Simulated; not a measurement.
# V_Cl-Be_Ac in AcCl3 (P6_3/m), charge −1, part 2 of 2

One charge state (−1) of a complex in AcCl3 (P6_3/m), run in a cell of 48 host atoms with 1 site emptied and Be put on another atom's site.

Plane-wave PAW DFT, PBEsol; relaxation and single points of a defect supercell at fixed charge in a uniform background.

So far: The structure; Relaxing the atoms, PBEsol.

## Step 3: Single point on the relaxed structure

Level of this step: plane-wave PAW DFT, PBEsol; single point of a charged defect supercell on the structure relaxed with PBEsol.

This run also reports how far each state near the gap is spread, and the spin density at the nuclei.

Contents of qm1_M1.point/input.yaml:

```yaml
crystal:
  checkpoint: "../qm1_M1.relax.run"
  host: checkpoint
total_charge: -1
basis:
  ecutwfc: 420
  xc_grid: 2
hamiltonian:
  xc: pbesol
kpoints:
  mp_grid: { grid: [1, 1, 1], shift: [0.25, 0.25, 0.25] }
magnetization:
  spin_polarized: true
  initial_magnetization: 1
  spin_locking: { lock_magnetization: hard }
scf:
  occupations: { method: fermi_dirac, width: 0.01 }
  max_iter: 60
output:
  forces: true
  eigenvalues: true
  charged_corrections:
    epsilon: [3.43, 3.43, 3.72]
    static_epsilon: [7.27, 7.27, 9.66]
    defect_position: [0.46384, 0.412617, 0.625]
  eigenstates: { localisation: true }
  populations: true
  efg: {}
checkpoint:
  read: "../qm1_M1.relax.run"
  write: "../qm1_M1.point.run"
  compress: false
  write_wavefunctions: false
  write_every: 100000
```

Launch:

```sh
$ dft run input.yaml --threads 4 --pin off --max-ram 7536MiB --backend cpu --events-out ev --progress --plain --runs-dir out
```

Numbers of over 12 decimals in the logs are rounded to 6 here.

The log of the run:

```text
[...]
crystal.checkpoint: the structure is that of <dir>, a `relax` run, at its step 20: its result, under pbesol at a charge of -1 e; 47 atoms read, 0 with a starting moment; crystal.structure_sha256 for this input is
Ac: projections on atomic orbitals take those of the free atom [Xe 4f14] 5d10 5f0 6s2 6p6 6d1 7s2, of charge +0.00 (hamiltonian.pseudopotentials.projection_atoms); [...]
Ac: output.efg is read without spin–orbit coupling, which moves field gradients at and beside such atoms by some per cent and up to a factor of two; PAW files take it under magnetization.noncollinear and magnetization.spin_orbit
[...]
Crystal: 47 atoms, lattice volume = 1350.985 Å³
Basis set: ecut = 420 eV, 26359 PW (Γ), exchange–correlation on 200×200×144 points (8 copies of the dense FFT grid, shifted against one another)
Bands: 288, of which v1, the nominal top of the filled ones, is band 240 counted from 1 (239 counted from 0)
Symmetry: 1 space group operations
[...]
k-points: 1
[...]
Stability of the state it starts from, as read at its close in the collinear treatment: not read negative (Ritz values of 1 − χ₀K, real part plus size of imaginary part, from 1.0 to 2.2, by its mixing steps under no symmetry); [...]
Starting moments: Σ|m| = 1 μB on 47 of 47 sites; this step starts from the density that it was given
[...]
iter 1 solved again at ethr=4.66e-12 eV; its pass at ethr=3.10e-3 eV (dr2=2.23e-8 eV) is discarded
[...]
SCF iter   2: F=-211764.070676 eV  HF=-211764.070675 eV  |F-HF|=4.42e-7  |Δ(HF+E_count)|=   2.72e-7  Δρ=4.19e-7 (↑4.19e-7 ↓4.10e-7)  dr2=1.22e-8  dr2_m=3.84e-11  M=1.000 μB ∫|m|=1.048 μB  ethr=4.66e-12  ⟨swp⟩=2.0  Hψ=1063  notcnv=0
SCF 1 converged in 2 iterations: F = -211764.070676 eV  dr2 = 1.22e-8
[...]
SCF converged after 2 iterations
Magnetization: 1.0000 μB (240.0000 up, 239.0000 down)
Absolute magnetization: 1.0463 μB (∫|ρ↑−ρ↓|, with the PAW one-centre terms)
[...]
Per-site moments (μB) at R_I (Å): [(0.00108199, 1.207602), (0.000270434, 1.189668), (0.095162, 1.224979), [... 44 left out ...]
Free energy (F): -211764.070676 eV
[...]
Internal energy: -211764.070676 eV  (E = F + TS)
E sigma→0 (E₀):  -211764.070676 eV
Fermi energy:    8.916361 (↑ 8.918833, ↓ 6.908510) eV
[...]
--- Forces (eV/Å), atoms counted from 1 ---
  atom   1  Ac     0.00942975     0.00983826     0.00856069
  atom   2  Ac    -0.00051445     0.00486328     0.00019167
  atom   3  Ac    -0.00153214    -0.00755978    -0.00456117
  [... 4 atoms left out ...]
  atom   8  Cl    -0.00097006    -0.00014152     0.00409052
  [... 7 atoms left out ...]
  atom  16  Cl    -0.00241484     0.00601881     0.00373268
  [... 3 atoms left out ...]
  atom  20  Cl    -0.00990515     0.00256324    -0.00211858
  [... 6 atoms left out ...]
  atom  27  Ac     0.00186466     0.00411738     0.00549214
  [... 1 atom left out ...]
  atom  29  Be     0.00338095    -0.01342705     0.00752493
  [... 2 atoms left out ...]
  atom  32  Cl    -0.00205618     0.00089884    -0.00474048
  [... 1 atom left out ...]
  atom  34  Cl     0.01024351     0.00145168    -0.00014407
  [... 3 atoms left out ...]
  atom  38  Cl    -0.00323605     0.00089112     0.00145918
  [... 5 atoms left out ...]
  atom  44  Cl    -0.00061153    -0.00999686     0.00605324
  [... 3 atoms left out ...]
  max |Σ_I F_I| component: 5.13e-5 eV/Å
--- PAW observables at the nuclei: V_zz in 10²¹ V/m², potentials from the cell's mean, atoms counted from 1 ---
  [... 4 lines on atoms farther from the defect left out ...]
  atom   3  Ac V_zz =   +15.889692   η = 0.8958   by run symmetry: allowed
            electrostatic potential = -20228.092326 V   contact ρ = 37197372.773320 e/Å³   contact ρ_s (e/Å³): all electrons +7.341615, valence +7.449853
  [... 8 lines on atoms farther from the defect left out ...]
  atom   8  Cl V_zz =    +4.847642   η = 0.7352   by run symmetry: allowed
[...]
atom  16  Cl V_zz =    +7.513176   η = 0.5298   by run symmetry: allowed
[...]
atom  20  Cl V_zz =   +10.877063   η = 0.5471   by run symmetry: allowed
[...]
atom  27  Ac V_zz =   +12.730648   η = 0.3329   by run symmetry: allowed
[...]
atom  29  Be V_zz =    +0.917406   η = 0.1091   by run symmetry: allowed
[...]
atom  32  Cl V_zz =    -4.798629   η = 0.8613   by run symmetry: allowed
[...]
atom  34  Cl V_zz =    +9.261441   η = 0.5953   by run symmetry: allowed
[...]
atom  38  Cl V_zz =    -3.213275   η = 0.7248   by run symmetry: allowed
[...]
atom  44  Cl V_zz =    +4.141237   η = 0.7394   by run symmetry: allowed
[...]
F Makov-Payne    = n/a  (the rows are of the electrons' constant alone; dft place-levels tells what screens the charge)
[...]
--- Band table (eV) ---
[...]
--- Löwdin populations: 47 sites ---
  site symbol       q [e]    m [muB]
     0     Ac     20.6901     0.0051
     1     Ac     20.6355     0.0012
     2     Ac     20.7117     0.4371
  [... 4 atoms left out ...]
     7     Cl      7.2069     0.0002
  [... 7 atoms left out ...]
    15     Cl      7.3367    -0.0002
  [... 3 atoms left out ...]
    19     Cl      7.3639    -0.0011
  [... 6 atoms left out ...]
    26     Ac     20.6813     0.3921
  [... 1 atom left out ...]
    28     Be      0.4814     0.0010
  [... 2 atoms left out ...]
    31     Cl      7.1462     0.0001
  [... 1 atom left out ...]
    33     Cl      7.3427    -0.0003
  [... 3 atoms left out ...]
    37     Cl      7.0868    -0.0018
  [... 5 atoms left out ...]
    43     Cl      7.1942    -0.0001
  [... 3 atoms left out ...]
  spilling = 0.002403 (of n_electrons = 479.000000)
```

Run time: 38 s. Hardware: 4 threads of Arm Neoverse V2, shared host; peak memory 4.8 GiB.

States next to the filling edge at the first k-point, on the run's own zero (eigenstates.tsv). The participation number counts the atoms that a state is spread over, of 47; bands count from 0.

```tsv
spin	band	energy (eV)	occupation	participation	largest share on	share
down	233	4.261	1.00	10.1	Cl8	0.24
down	234	4.274	1.00	8.3	Cl8	0.27
down	235	4.308	1.00	5.5	Cl40	0.35
down	236	4.379	1.00	9.7	Cl8	0.22
down	237	4.490	1.00	5.7	Cl32	0.31
down	238	4.639	1.00	4.0	Cl37	0.42
down	239	9.178	0.00	7.8	Be29	0.30
down	240	9.460	0.00	20.8	Ac1	0.14
down	241	9.554	0.00	15.1	Ac3	0.17
down	242	9.651	0.00	25.6	Ac4	0.09
down	243	9.772	0.00	31.3	Ac1	0.06
up	234	4.273	1.00	8.1	Cl8	0.28
up	235	4.304	1.00	5.5	Cl40	0.35
up	236	4.377	1.00	9.7	Cl8	0.22
up	237	4.488	1.00	5.7	Cl32	0.31
up	238	4.638	1.00	4.0	Cl37	0.42
up	239	8.664	1.00	5.8	Ac3	0.29
up	240	9.174	0.00	7.5	Be29	0.31
up	241	9.464	0.00	19.2	Ac1	0.15
up	242	9.615	0.00	27.1	Ac4	0.09
up	243	9.751	0.00	30.3	Ac1	0.07
up	244	9.763	0.00	28.4	Ac3	0.10
```

Under PBEsol at one point at (¼, ¼, ¼), the highest filled state is spin up, spread over 6 of 47 atoms, and the lowest empty one, 0.51 eV above it, is spin up, spread over 8 of 47 atoms.

Löwdin populations of the atoms near the centre, and their excess over far atoms of the same element, which can also hold differences between inequivalent host sites (the log counts sites from 0):

```tsv
atom	distance from the centre (Å)	electrons	excess
Cl20	2.63	7.364	0.245
Be29	2.76	0.481	-
Cl44	2.77	7.194	0.076
Cl32	3.05	7.146	0.028
Cl8	3.10	7.207	0.088
Ac27	3.77	20.681	0.034
Cl38	3.84	7.087	-0.032
Ac3	3.85	20.712	0.065
```

The largest moments in the atoms' spheres: Ac3 0.10, Ac27 0.07, Cl36 0.02, Cl38 0.01, Cl12 0.01, Cl14 0.01 μB.

Contact couplings A = (2/3) μ0 ge μB gN μN ρs / (2S h), for each element's most abundant magnetic isotope:

```tsv
atom	isotope	distance from the centre (Å)	contact spin density (e/Å³)	A (MHz)
Ac27	227Ac	3.77	8.85	765.9
Ac3	227Ac	3.85	7.34	635.5
Ac30	227Ac	6.80	1.71	147.6
Ac4	227Ac	7.59	1.53	132.4
Cl12	35Cl	6.63	0.168	10.9
Cl14	35Cl	5.81	0.167	10.9
Cl38	35Cl	3.84	0.0944	6.1
Cl47	35Cl	6.09	0.0422	2.7
Ac25	227Ac	6.06	0.0300	2.6
Cl36	35Cl	4.99	0.0390	2.5
```

From the caveats of place-levels on the PBEsol run of this state at one point at (¼, ¼, ¼), each cut to its opening words:

- charge −1 (1 μB): its alignment with the host at atomic sites is doubtful: a part of the defect, Be at [0.2659, 0.3913, 0.4899], stands 2.76 Å off the defect's place or the [...]
- charge −1 (1 μB): flagged: stability check not made

## Step 4: What came out

```
charge                                                                 : −1
total moment                                                           : 1.00 μB, locked in the input
energy gained in the first finished relaxation of this state as set up : 2.43 eV, from the randomly displaced start
largest displacement from the ideal sites                              : 1.87 Å
atoms nearest to the centre                                            : Cl 2.63, Be 2.76, Cl 2.77, Cl 3.05, Cl 3.10, Ac 3.77 Å
correction by place-levels, image charge and alignment (PBEsol)        : 0.82 eV
highest filled state at the first k-point                              : spin up, spread over 6 of 47 atoms
lowest empty state at the first k-point                                : 0.51 eV above it, spin up, spread over 8 of 47 atoms
largest contact hyperfine coupling                                     : 766 MHz (227Ac, Ac27)
```

**Reading.** At charge −1 the cell relaxes by 2.43 eV from its start (a figure that depends in part on that start) in its first finished relaxation; after the last one (PBEsol) atoms stand up to 1.87 Å from the ideal sites; at the first k-point the highest filled state is spread over 6 of 47 atoms and the lowest empty one lies 0.51 eV above it. place-levels (PBEsol) holds charge −1 at 1 μB, and puts (0/−1) at 4.81 eV above the valence top, with a gap of 4.94 eV. The energy fell by 2.429 eV from the randomly displaced start; against the sites as typed, Be29 ends farthest off, by 1.87 Å, once the mean shift is taken out. Against a neutral run at the same places, place-levels reads the difference in charge as narrow (1.24 Å where it is widest against the cell, wide from 1.56 Å); the carrier so read can be that of either run. What this leaves open: one k-point off the zone centre stands for the whole zone; the images are only 9.0 Å apart; PBEsol makes the gap too small and tends to spread out bound carriers; spin–orbit coupling, which can matter with heavy atoms, is left out.

[Logs are printed without paths, hosts, clocks, repeated set-up lines and the standing remarks that a program may print on its own settings, such as how far it seeks lower states.]

[Hosts, paths, dates, database ids (printed as entryN), source tags and the programs' standing remarks are cut or masked in the printed files.]

[A defect's name tells the site on which it was built; relaxed atoms can leave that site.]

[For some hosts the program warned that the k-mesh of the response run may be too coarse for force constants and the static dielectric constant; such warnings are not shown here.]
